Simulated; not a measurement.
**Cost against accuracy in the optics of TePtSe (model structure)**

How far do the settings move the optical read-outs of TePtSe (model structure)? The structure is a model built here, which may or may not match a known phase.

Calculated with an electronic-structure code; DFT, PBE, plane-wave PAW, default files, scalar-relativistic, independent-particle optical response without local fields.

Most raw output is cut from this account.

## 1. Set-up

The cell holds 3 atoms: 1 Pt, 1 Te and 1 Se. Its edges and angles: a = 3.852 Å, b = 3.852 Å, c = 28.796 Å, α = 90.0°, β = 90.0°, γ = 120.0°. The Te of the upper face replaced by Se in a single layer of Te2Pt. Vacuum lies along c. The height across the vacuum is the one that the program set for its solve, not the one typed.

## 2. Relaxation

The structure was built or cut out here, so it is relaxed before any spectrum is computed.

This step: DFT, PBE, plane-wave PAW, default files, scalar-relativistic, relaxation.

input.yaml reads:

```yaml
crystal:
  lattice:
    - [3.85232524, 0.0, 0.0]
    - [-1.92616262, 3.33621152, 0.0]
    - [0.0, 0.0, 18.6005]
  atoms:
    - { symbol: Pt, position: [0.33333333, 0.66666667, 0.5] }
    - { symbol: Te, position: [0.66666667, 0.33333333, 0.43284462] }
    - { symbol: Se, position: [0.0, 0.0, 0.56715538] }
  periodic: [true, true, false]
kpoints:
  mp_grid: { grid: [8, 8, 1] }
scf:
  occupations: { method: fermi_dirac, width: 0.05 }
hamiltonian:
  xc: pbe
  pseudopotentials: { kind: paw }
output:
  forces: true
  stress: true
relax:
  f_tol: 0.02
  max_steps: 50
  cell: {}
```

Run with:

```sh
$ dft run input.yaml --threads 4 --pin off --max-ram 8192MiB --backend cpu --events-out ev --progress --plain --runs-dir out
```

It took 11 s on 4 threads of Intel Xeon 6975P-C (Granite Rapids), shared host; peak memory 0.74 GiB; 38 s of CPU time.

With the open boundary the program solves in a cell lengthened to 28.8 Å along the normal; volumes below are of that cell.

The steps of the relaxation:

```
step  energy less that of the first step (eV)  largest force component (eV/Å)  volume (Å³)
   1                                   0.0000                          2.1355       370.10
   2                                  -0.1752                          0.8360       375.55
   3                                  -0.2155                          0.2525       374.99
   4                                  -0.2192                          0.0183       375.43
   5                                  -0.2197                          0.0338       377.24
   6                                  -0.2198                          0.0041       377.85
  7*                                  -0.2201                          0.0041       377.85
```

Relaxation steps marked * repeat the geometry before them on a plane-wave basis chosen anew for their cell, so energy and pressure can jump there.

Forces are held to the 6 operations that the run works with; a distortion that breaks them can't arise in this run.

```
cell as run  before  after  change
      a (Å)   3.852  3.892  +1.0 %
      b (Å)   3.852  3.892  +1.0 %
```

The atoms that moved most (Å, along periodic axes as changes of fractional coordinates times the final cell, across vacuum about the mean position):

```
atom     dx     dy      dz  length
 Te2  0.000  0.000  -0.119   0.119
 Se3  0.000  0.000   0.079   0.079
 Pt1  0.000  0.000   0.040   0.040
```

Final coordinates:

```
Pt Te Se
1.0
     3.89246    0.00000    0.00000
    -1.94623    3.37097    0.00000
     0.00000    0.00000   28.79649
Pt Te Se
1 1 1
Direct
  0.33333 0.66667 0.32434
  0.66667 0.33333 0.27546
  0.00000 0.00000 0.36909
```

The relaxation ends with a largest force component of 0.0041 eV/Å.

## 3. Spectrum

The spectrum is a sum over vertical transitions between filled and empty bands at the fixed density, so many empty bands are needed.

This step: DFT, PBE, plane-wave PAW, default files, scalar-relativistic, independent-particle optical response without local fields.

input.yaml reads:

```yaml
crystal:
  lattice:
    - [3.8924600384, 0.0, 0.0]
    - [-1.9462300192, 3.3709692764, 0.0]
    - [0.0, 0.0, 28.7964945828]
  atoms:
    - { symbol: Pt, position: [0.3333333333, 0.6666666667, 0.3243405876] }
    - { symbol: Te, position: [0.6666666667, 0.3333333333, 0.2754630999] }
    - { symbol: Se, position: [0.0, 0.0, 0.3690902839] }
  periodic: [true, true, false]
kpoints:
  mp_grid: { grid: [8, 8, 1] }
scf:
  occupations: { method: fixed }
hamiltonian:
  xc: pbe
  pseudopotentials: { kind: paw }
output:
  optics:
    e_range: [0, 12]
    de: 0.05
    sigma: 0.1
    nscf_kmesh: { grid: [15, 15, 1] }
    bands: { spectra_wanted_up_to: 12 }
```

The job ended after 33 s (4 threads; peak memory 1.5 GiB; 2.1 min of CPU time).

This step gave:

* static polarisability along x: 10.63 Å
* onset (0.5 % absorbance, or the direct gap if higher): 1.222 eV
* strongest absorbance peak: 5.610 eV
* peak absorbance: 20.01 %
* least direct gap on the mesh: 1.222 eV
* bands summed: 71
* spectra valid up to: 17.97 eV
* program's estimate of the k-sum error in Im epsilon: 0.11 %
* electrons in the f-sum: 22.03

The absorbance of the free sheet, E ∥ x or y has structure finer than the step of the table below, so its rows give means over 0.25 eV, whole bins alone (the curve runs from 0 to 12 eV). Peaks (eV: height): 1.500: 16.9, 2.600: 16.1, 5.600: 20.0, 10.950: 12.8.

Table of absorbance of the free sheet, E ∥ x or y by photon energy; means over each step:

```
photon energy (eV)  absorbance of the free sheet, E ∥ x or y (%)
              0.75                                             0
              1.00                                         0.402
              1.25                                          8.54
              1.50                                          15.7
              1.75                                          14.8
              2.00                                          12.2
              2.25                                          9.45
              2.50                                          14.1
              2.75                                          13.3
              3.00                                          10.1
              3.25                                          9.48
              3.50                                          9.98
              3.75                                          6.86
              4.00                                          6.90
              4.25                                          5.73
              4.50                                          5.53
              4.75                                          7.74
              5.00                                          9.34
              5.25                                          13.9
              5.50                                          17.9
              5.75                                          16.3
              6.00                                          14.6
              6.25                                          13.5
              6.50                                          10.9
              6.75                                          7.96
              7.00                                          5.34
              7.25                                          5.30
              7.50                                          5.51
              7.75                                          4.75
              8.00                                          5.01
              8.25                                          5.20
              8.50                                          5.62
              8.75                                          6.73
              9.00                                          8.03
              9.25                                          8.05
              9.50                                          6.89
              9.75                                          7.25
             10.00                                          8.32
             10.25                                          10.4
             10.50                                          9.82
             10.75                                          9.53
             11.00                                          11.5
             11.25                                          9.72
             11.50                                          9.69
             11.75                                          7.47
```

## 4. Settings drawn wide

A run with unusual but legal settings.

input.yaml: that of step 3 with these lines changed.

```diff
@@ -14,2 +14,4 @@
   occupations: { method: fixed }
+  algorithm: density_mixing
+  initial_density: { chi_scale: 0.3 }
 hamiltonian:
```

Run time: 36 s. Hardware: 4 threads; peak memory 1.4 GiB; 2.3 min of CPU time.

The absorbance of the free sheet has structure finer than the step of the table below, so its rows give means over 0.25 eV, whole bins alone (the curve runs from 0 to 12 eV). Peaks (eV: height): base run 1.500: 16.9, 2.600: 16.1, 5.600: 20.0, 10.950: 12.8; settings drawn wide 1.500: 16.9, 2.600: 16.1, 5.600: 20.0, 10.950: 12.8.

The runs together. The absorbance of the free sheet by photon energy; means over each step:

```
photon energy (eV)  base run (%)  settings drawn wide (%)
              0.75             0                        0
              1.00         0.402                    0.402
              1.25          8.54                     8.54
              1.50          15.7                     15.7
              1.75          14.8                     14.8
              2.00          12.2                     12.2
              2.25          9.45                     9.45
              2.50          14.1                     14.1
              2.75          13.3                     13.3
              3.00          10.1                     10.1
              3.25          9.48                     9.48
              3.50          9.98                     9.98
              3.75          6.86                     6.86
              4.00          6.90                     6.90
              4.25          5.73                     5.73
              4.50          5.53                     5.53
              4.75          7.74                     7.74
              5.00          9.34                     9.34
              5.25          13.9                     13.9
              5.50          17.9                     17.9
              5.75          16.3                     16.3
              6.00          14.6                     14.6
              6.25          13.5                     13.5
              6.50          10.9                     10.9
              6.75          7.96                     7.96
              7.00          5.34                     5.34
              7.25          5.30                     5.30
              7.50          5.51                     5.51
              7.75          4.75                     4.75
              8.00          5.01                     5.01
              8.25          5.20                     5.20
              8.50          5.62                     5.62
              8.75          6.73                     6.73
              9.00          8.03                     8.03
              9.25          8.05                     8.05
              9.50          6.89                     6.89
              9.75          7.25                     7.25
             10.00          8.32                     8.32
             10.25          10.4                     10.4
             10.50          9.82                     9.82
             10.75          9.53                     9.53
             11.00          11.5                     11.5
             11.25          9.72                     9.72
             11.50          9.69                     9.69
             11.75          7.47                     7.47
```

The static polarisability stays at 10.6 Å, the least direct gap stays at 1.22 eV, the onset stays at 1.22 eV and the strongest peak stays at 5.61 eV, at about the same cost.

## 5. Summary of results

```json
{
 "static polarisability along x": "10.6 Å",
 "onset (0.5 % absorbance, or the direct gap if higher)": "1.22 eV",
 "strongest absorbance peak": "5.61 eV",
 "peak absorbance": "20.0 %"
}
```

The static polarisability changes by under 1 % in “settings drawn wide”. Lines 0.1 eV wide carry a tail of absorption under the direct gap, past the threshold already at 1.06 eV. Excitons and phonon-assisted transitions are missing, and so are local fields; PBE gaps are as a rule too small, which pulls the onset down and the polarisability up. In the base run ε includes the program's bounded estimate of what the bands above those summed add. Spin-orbit coupling is left out although heavy atoms are present. In the base run the cell is 28.8 Å high, and the in-plane polarisability is (ε − 1) times that height over 4π; a run in another cell uses its own height.

[Logs are printed without paths, hosts, clocks, repeated set-up lines and the standing remarks that a program may print on its own settings, such as how far it seeks lower states.]

[Hosts, paths, dates, database ids (printed as entryN), source tags and the programs' standing remarks are cut or masked in the printed files.]
